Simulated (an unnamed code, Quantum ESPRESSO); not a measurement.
## CdS (Hawleyite): what goes wrong in a phonon run

Wanted: the program's answer to mistakes in the inputs for CdS (Hawleyite).

Calculated with Quantum ESPRESSO 7.5; DFT LDA, scalar-relativistic, plane waves, GBRV ultrasoft pseudopotentials.

## 1. The starting structure

Symmetry: F-43m, No. 216, cubic system. The conventional cell has a = 5.764 Å, b = 5.764 Å, c = 5.764 Å, α = 90.00°, β = 90.00°, γ = 90.00°. Nearest to Cd lie 4 S at 2.50 Å. Nearest to S lie 4 Cd at 2.50 Å. Farther neighbours and most contacts between anions are not listed.

## 2. Self-consistent run for the response

The response is built on this ground state, so it is converged far tighter than an energy would need. With a gap, occupations are fixed, which also allows the response to an electric field.

scf.in

```
&CONTROL
  calculation = 'scf'
  prefix      = 'x'
  outdir      = './tmp'
  pseudo_dir  = './pseudo'
  tprnfor     = .true.
  tstress     = .true.
/
&SYSTEM
  ibrav       = 0
  nat         = 2
  ntyp        = 2
  ecutwfc     = 40.0
  ecutrho     = 240.0
  occupations = 'fixed'
  nbnd        = 11
/
&ELECTRONS
  conv_thr         = 1.0d-12
  mixing_beta      = 0.7
  electron_maxstep = 100
/
ATOMIC_SPECIES
 Cd    112.4140  Cd.upf
 S      32.0600  S.upf
CELL_PARAMETERS angstrom
    -2.882011186    0.000000000    2.882011186
     0.000000000    2.882011186    2.882011186
    -2.882011186    2.882011186    0.000000000
ATOMIC_POSITIONS crystal
 Cd     0.000000000   0.000000000   0.000000000
 S      0.250000000   0.250000000   0.250000000
K_POINTS automatic
 8 8 8 0 0 0
```

Launch:

```bash
> OMP_NUM_THREADS=1 mpirun -n 4 pw.x -nk 4 -in scf.in > scf.out
```

What it wrote:

```text
[banners, grids, parts of the stress and lines that vanish by symmetry left out]
Program PWSCF v.7.5
     Message from routine setup:
     using ibrav=0 with symmetry is DISCOURAGED, use correct ibrav instead
[...]
kinetic-energy cutoff     =      40.0000  Ry
     charge density cutoff     =     240.0000  Ry
     scf convergence threshold =      1.0E-12
[...]
Exchange-correlation=  SLA  PZ   NOGX NOGC
                           (   1   1   0   0   0   0   0)
[...]
24 Sym. Ops. (no inversion) found
[...]
number of k points=    29
[...]
c_bands:  1 eigenvalues not converged
[...]
End of self-consistent calculation
[...]
highest occupied, lowest unoccupied level (ev):     5.8220    6.7253
!    total energy              =    -138.69768561 Ry
[...]
convergence has been achieved in  12 iterations
[...]
atom    1 type  1   force =    -0.00000000    0.00000000   -0.00000000
     atom    2 type  2   force =     0.00000000    0.00000000    0.00000000
     Total force =     0.000000     Total SCF correction =     0.000000
[...]
total   stress  (Ry/bohr**3)                   (kbar)     P=       -0.92
[...]
XML data file, charge density, pseudopotentials, collected wavefunctions

   JOB DONE.
```

Elapsed: 5.2 s, on 4 MPI ranks of Arm Neoverse V1, shared host; 20 s of CPU time.

Numbers from this step:

```
volume per atom   : 23.94 Å³
pressure          : -0.09200 GPa
gap on the k-mesh : 0.9033 eV
```

The cell stands at -0.092 GPa, close enough for phonons.

## 3. Linear response at Γ

At q = 0 one unit cell holds all displacements; symmetry groups them into irreducible representations that are solved one by one. The response to a field gives ε∞ and the Born charges, which polar modes need.

ph.in

```
phonons
&INPUTPH
  prefix = 'x'
  outdir = './tmp'
  fildyn = 'g.dyn'
  tr2_ph = 1.0d-18
  epsil  = .true.
/
0.000000000 0.000000000 0.000000000
```

Launch:

```bash
> OMP_NUM_THREADS=1 mpirun -n 4 ph.x -nk 4 -in ph.in > ph.out
```

What it wrote:

```text
[banners, grids, parts of the stress and lines that vanish by symmetry left out]
[banner, memory and clock lines left out]
Program PHONON v.7.5

     ./tmp/x.save/

     IMPORTANT: XC functional enforced from input :
     Exchange-correlation= PZ
                           (   1   1   0   0   0   0   0)
     Any further DFT definition will be discarded
     Please, verify this is what you really want

     G-vector sticks info

     Check: negative core charge=   -0.000002

     negative rho (up, down):  2.144E-02 0.000E+00
     Reading collected, re-writing distributed wavefunctions in ./tmp/

     Number and degeneracy of irreps per q-point
       N         xq(1)         xq(2)         xq(3)   N irreps
       1   0.000000000   0.000000000   0.000000000       2
        3   3

     Calculation of q =    0.0000000   0.0000000   0.0000000

     phonons

     bravais-lattice index     =            0
     lattice parameter (alat)  =       7.7021  a.u.
     unit-cell volume          =     323.0826 (a.u.)^3
     number of atoms/cell      =            2
     number of atomic types    =            2
     kinetic-energy cut-off    =      40.0000  Ry
     charge density cut-off    =     240.0000  Ry
     convergence threshold     =      1.0E-18
     beta                      =       0.7000
     number of iterations used =            4
     Exchange-correlation= PZ
                           (   1   1   0   0   0   0   0)

     celldm(1)=    7.70211  celldm(2)=    0.00000  celldm(3)=    0.00000
     celldm(4)=    0.00000  celldm(5)=    0.00000  celldm(6)=    0.00000

     crystal axes: (cart. coord. in units of alat)
               a(1) = ( -0.7071  0.0000  0.7071 )
               a(2) = (  0.0000  0.7071  0.7071 )
               a(3) = ( -0.7071  0.7071  0.0000 )

     reciprocal axes: (cart. coord. in units 2 pi/alat)
               b(1) = ( -0.7071 -0.7071  0.7071 )
               b(2) = (  0.7071  0.7071  0.7071 )
               b(3) = ( -0.7071  0.7071 -0.7071 )

     Atoms inside the unit cell:

     Cartesian axes

     site n.  atom      mass           positions (alat units)
        1  Cd    112.4140   tau(    1) = (    0.00000    0.00000    0.00000  )
        2  S      32.0600   tau(    2) = (   -0.35355    0.35355    0.35355  )

     Computing dynamical matrix for
                    q = (   0.0000000   0.0000000   0.0000000 )

     25 Sym.Ops. (with q -> -q+G )

     G cutoff =  360.6372  (  20179 G-vectors)     FFT grid: ( 40, 40, 40)
     G cutoff =  240.4248  (  11017 G-vectors)  smooth grid: ( 32, 32, 32)
     number of k points=    29
                       cart. coord. in units 2pi/alat
        k(    1) = (   0.0000000   0.0000000   0.0000000), wk =   0.0039062
        k(    2) = (  -0.0883883   0.0883883  -0.0883883), wk =   0.0312500
        k(    3) = (  -0.1767767   0.1767767  -0.1767767), wk =   0.0312500
        [... further k-points left out ...]

     PseudoPot. # 1 for Cd read from file:
     ./pseudo/Cd.upf
     Pseudo is Ultrasoft + core correction, Zval = 12.0
     Using radial grid of  889 points,  6 beta functions with:
                l(1) =   0
                l(2) =   0
                l(3) =   1
                l(4) =   1
                l(5) =   2
                l(6) =   2
     Q(r) pseudized with  6 coefficients,  rinner =    1.000   1.000   1.000
                                                       1.000   1.000

     PseudoPot. # 2 for S  read from file:
     ./pseudo/S.upf
     Pseudo is Ultrasoft + core correction, Zval =  6.0
     Using radial grid of  907 points,  6 beta functions with:
                l(1) =   0
                l(2) =   0
                l(3) =   1
                l(4) =   1
                l(5) =   2
                l(6) =   2
     Q(r) pseudized with  8 coefficients,  rinner =    1.300   1.300   1.300
                                                       1.300   1.300

     Mode symmetry, T_d (-43m)  point group:

     Electric field:
     Dielectric constant
     Born effective charges as d Force / d E

     Atomic displacements:
     There are    2 irreducible representations

     Representation     1      3 modes -  To be done

     Representation     2      3 modes -  To be done

     Alpha used in Ewald sum =   2.4000

     negative rho (up, down):  2.144E-02 0.000E+00

     Electric Fields Calculation

      thresh= 1.000E-02 alpha_mix =  0.700 |ddv_scf|^2 =  1.943E-07

      thresh= 4.408E-05 alpha_mix =  0.700 |ddv_scf|^2 =  1.737E-08

      thresh= 1.318E-05 alpha_mix =  0.700 |ddv_scf|^2 =  2.012E-10

      thresh= 1.418E-06 alpha_mix =  0.700 |ddv_scf|^2 =  7.808E-12

      thresh= 2.794E-07 alpha_mix =  0.700 |ddv_scf|^2 =  5.657E-13

      thresh= 7.521E-08 alpha_mix =  0.700 |ddv_scf|^2 =  3.324E-15

      thresh= 5.765E-09 alpha_mix =  0.700 |ddv_scf|^2 =  7.250E-17

      thresh= 8.515E-10 alpha_mix =  0.700 |ddv_scf|^2 =  3.720E-19

     End of electric fields calculation

          Dielectric constant in cartesian axis

          (       7.685305422      -0.000000000       0.000000000 )
          (      -0.000000000       7.685305422      -0.000000000 )
          (       0.000000000      -0.000000000       7.685305422 )

          Effective charges (d Force / dE) in cartesian axis without acoustic sum rule applied (asr)

           atom    1  Cd    Mean Z*:        2.18365
      Ex  (        2.18365        0.00000        0.00000 )
      Ey  (        0.00000        2.18365       -0.00000 )
      Ez  (        0.00000       -0.00000        2.18365 )
           atom    2  S     Mean Z*:       -2.20274
      Ex  (       -2.20274       -0.00000       -0.00000 )
      Ey  (       -0.00000       -2.20274       -0.00000 )
      Ez  (       -0.00000       -0.00000       -2.20274 )

          Effective charges Sum: Mean:       -0.01909
             -0.01909       -0.00000       -0.00000
              0.00000       -0.01909       -0.00000
             -0.00000       -0.00000       -0.01909

          Effective charges (d Force / dE) in cartesian axis with asr applied:
           atom    1  Cd    Mean Z*:        2.19319
      E*x (        2.19319        0.00000        0.00000 )
      E*y (        0.00000        2.19319       -0.00000 )
      E*z (        0.00000       -0.00000        2.19319 )
           atom    2  S     Mean Z*:       -2.19319
      E*x (       -2.19319       -0.00000       -0.00000 )
      E*y (       -0.00000       -2.19319        0.00000 )
      E*z (       -0.00000        0.00000       -2.19319 )

     Representation #   1 modes #   1   2   3

     Self-consistent Calculation

      thresh= 1.000E-02 alpha_mix =  0.700 |ddv_scf|^2 =  1.720E-07

      thresh= 4.148E-05 alpha_mix =  0.700 |ddv_scf|^2 =  2.158E-08

      thresh= 1.469E-05 alpha_mix =  0.700 |ddv_scf|^2 =  2.208E-10

      thresh= 1.486E-06 alpha_mix =  0.700 |ddv_scf|^2 =  6.767E-12

      thresh= 2.601E-07 alpha_mix =  0.700 |ddv_scf|^2 =  1.893E-13

      thresh= 4.350E-08 alpha_mix =  0.700 |ddv_scf|^2 =  8.103E-16

[...]
End of self-consistent calculation

     Convergence has been achieved

     Representation #   2 modes #   4   5   6

     Self-consistent Calculation

[...]
thresh= 1.332E-04 alpha_mix =  0.700 |ddv_scf|^2 =  2.569E-07

      thresh= 5.069E-05 alpha_mix =  0.700 |ddv_scf|^2 =  2.882E-10

      thresh= 1.698E-06 alpha_mix =  0.700 |ddv_scf|^2 =  1.232E-11

      thresh= 3.509E-07 alpha_mix =  0.700 |ddv_scf|^2 =  2.412E-13

      thresh= 4.911E-08 alpha_mix =  0.700 |ddv_scf|^2 =  7.256E-16

      thresh= 2.694E-09 alpha_mix =  0.700 |ddv_scf|^2 =  1.850E-17

      thresh= 4.302E-10 alpha_mix =  0.700 |ddv_scf|^2 =  2.534E-19

     End of self-consistent calculation

     Convergence has been achieved

     Number of q in the star =    1
     List of q in the star:
          1   0.000000000   0.000000000   0.000000000

          Dielectric constant in cartesian axis

          (       7.685305422      -0.000000000       0.000000000 )
          (      -0.000000000       7.685305422      -0.000000000 )
          (       0.000000000      -0.000000000       7.685305422 )

          Effective charges (d Force / dE) in cartesian axis without acoustic sum rule applied (asr)

           atom    1  Cd    Mean Z*:        2.18365
      Ex  (        2.18365        0.00000        0.00000 )
      Ey  (        0.00000        2.18365       -0.00000 )
      Ez  (        0.00000       -0.00000        2.18365 )
           atom    2  S     Mean Z*:       -2.20274
      Ex  (       -2.20274       -0.00000       -0.00000 )
      Ey  (       -0.00000       -2.20274       -0.00000 )
      Ez  (       -0.00000       -0.00000       -2.20274 )

          Effective charges Sum: Mean:       -0.01909
             -0.01909       -0.00000       -0.00000
              0.00000       -0.01909       -0.00000
             -0.00000       -0.00000       -0.01909

          Effective charges (d Force / dE) in cartesian axis with asr applied:
           atom    1  Cd    Mean Z*:        2.19319
      E*x (        2.19319        0.00000        0.00000 )
      E*y (        0.00000        2.19319       -0.00000 )
      E*z (        0.00000       -0.00000        2.19319 )
           atom    2  S     Mean Z*:       -2.19319
      E*x (       -2.19319       -0.00000       -0.00000 )
      E*y (       -0.00000       -2.19319        0.00000 )
      E*z (       -0.00000        0.00000       -2.19319 )

     Diagonalizing the dynamical matrix

     q = (    0.000000000   0.000000000   0.000000000 )

 **************************************************************************
     freq (    1) =      -0.195641 [THz] =      -6.525897 [cm-1]
     freq (    2) =      -0.195641 [THz] =      -6.525897 [cm-1]
     freq (    3) =      -0.195641 [THz] =      -6.525897 [cm-1]
     freq (    4) =       7.335909 [THz] =     244.699585 [cm-1]
     freq (    5) =       7.335909 [THz] =     244.699585 [cm-1]
     freq (    6) =       7.335909 [THz] =     244.699585 [cm-1]
 **************************************************************************

     Mode symmetry, T_d (-43m)  point group:

     freq (   1-   3) =         -6.5  [cm-1]   --> T_2  G_15 P_4   I+R
     freq (   4-   6) =        244.7  [cm-1]   --> T_2  G_15 P_4   I+R
```

Wall time 71 s (4 MPI ranks); 4.7 min of CPU time.

This step gave:

```yaml
miss_of_the_charge_sum_rule: 0.01909 e
largest_acoustic_frequency_at_the_zone_centre_before_the_sum_rule: -6.53 cm⁻¹
highest_optical_zone_centre_mode_no_lo_to_term: 244.7 cm⁻¹
lowest_optical_zone_centre_mode: 244.7 cm⁻¹
mean_high_frequency_dielectric_constant: 7.685
largest_born_charge_in_size_third_of_the_trace: 2.203 e
```

Born charge (rows field, columns displacement), before the sum rule (e), principal values of the symmetric part by kind of site:

```csv
atom,atoms with these values,low,middle,high,mean
Cd1,1,2.18,2.18,2.18,2.18
S2,1,-2.20,-2.20,-2.20,-2.20
```

In full for S2:

```
-2.20  0.00  0.00
 0.00 -2.20  0.00
 0.00  0.00 -2.20
```

High-frequency dielectric tensor:

```
7.69 0.00 0.00
0.00 7.69 0.00
0.00 0.00 7.69
```

The acoustic modes at Γ come out as far as 6.5 cm⁻¹ from zero, where they should vanish, a small numerical error; the Born charges miss their sum rule by 0.019 e, which is good.

## 4. Linear response at Γ: ldisp without a mesh

It starts from a fresh copy of the ground state of step 2.

ph.in

```
phonons
&INPUTPH
  prefix = 'x'
  outdir = './tmp'
  fildyn = 'b.dyn'
  tr2_ph = 1.0d-18
  epsil  = .true.
  ldisp  = .true.
/
0.000000000 0.000000000 0.000000000
```

What it wrote:

```text
[banner, memory and clock lines left out]
Program PHONON v.7.5

     ./tmp/x.save/

     IMPORTANT: XC functional enforced from input :
     Exchange-correlation= PZ
                           (   1   1   0   0   0   0   0)
     Any further DFT definition will be discarded
     Please, verify this is what you really want

     G-vector sticks info

     Check: negative core charge=   -0.000002

     negative rho (up, down):  2.144E-02 0.000E+00
     Reading collected, re-writing distributed wavefunctions in ./tmp/

 %%%%%%%%%%%%%%%%%%%%%%%%%%%%%%%%%%%%%%%%%%%%%%%%%%%%%%%%%%%%%%%%%%%%%%%%%%%%%%
     Error in routine phq_readin (1):
     nq1, nq2, and nq3 must be greater than 0
 %%%%%%%%%%%%%%%%%%%%%%%%%%%%%%%%%%%%%%%%%%%%%%%%%%%%%%%%%%%%%%%%%%%%%%%%%%%%%%

     stopping ...
[abort message of the MPI launcher left out]
[abort message of the MPI launcher left out]
```

Run time: 1.1 s. Hardware: 4 MPI ranks.

The program refused the input: “Error in routine phq_readin (1): nq1, nq2, and nq3 must be greater than 0”.

The fault: ldisp without a mesh.

ldisp needs nq1, nq2 and nq3.

## 5. Zone-centre response: too few response iterations

A fault is put into the input on purpose.

It starts from a fresh copy of the ground state of step 2.

ph.in

```
phonons
&INPUTPH
  prefix   = 'x'
  outdir   = './tmp'
  fildyn   = 'b.dyn'
  tr2_ph   = 1.0d-18
  epsil    = .true.
  niter_ph = 3
/
0.000000000 0.000000000 0.000000000
```

What it wrote:

```text
[banners, grids, parts of the stress and lines that vanish by symmetry left out]
[banner, memory and clock lines left out]
Program PHONON v.7.5

[...]
Exchange-correlation= PZ
                           (   1   1   0   0   0   0   0)
[...]
kinetic-energy cut-off    =      40.0000  Ry
     charge density cut-off    =     240.0000  Ry
     convergence threshold     =      1.0E-18
[...]
Exchange-correlation= PZ
                           (   1   1   0   0   0   0   0)
[...]
q = (   0.0000000   0.0000000   0.0000000 )
     25 Sym.Ops. (with q -> -q+G )
     G cutoff =  360.6372  (  20179 G-vectors)     FFT grid: ( 40, 40, 40)
     G cutoff =  240.4248  (  11017 G-vectors)  smooth grid: ( 32, 32, 32)
     number of k points=    29
[...]
Mode symmetry, T_d (-43m)  point group:
[...]
Dielectric constant
[...]
End of electric fields calculation
```

Wall time 13 s (4 MPI ranks).

The run ended with an error.

The fault: too few response iterations.

The loop was cut before tr2_ph was met; niter_ph has to be raised, or the run recovered.

## 6. What came out

```json
{"Ldisp without a mesh (ph.x)": "refused: Error in routine phq_readin (1): nq1, nq2, and nq3 must be greater than 0", "Too few response iterations (ph.x)": "stopped with an error"}
```

What this shows: An error message ends the chain for ldisp without a mesh. With too few response iterations the run ends without a converged result.

[Host names and launcher messages were left out of these logs when they were recorded.]

[Logs are printed without paths, hosts, clocks, repeated set-up lines and the standing remarks that a program may print on its own settings, such as how far it seeks lower states.]

[Hosts, paths, dates, database ids (printed as entryN), source tags and the programs' standing remarks are cut or masked in the printed files.]
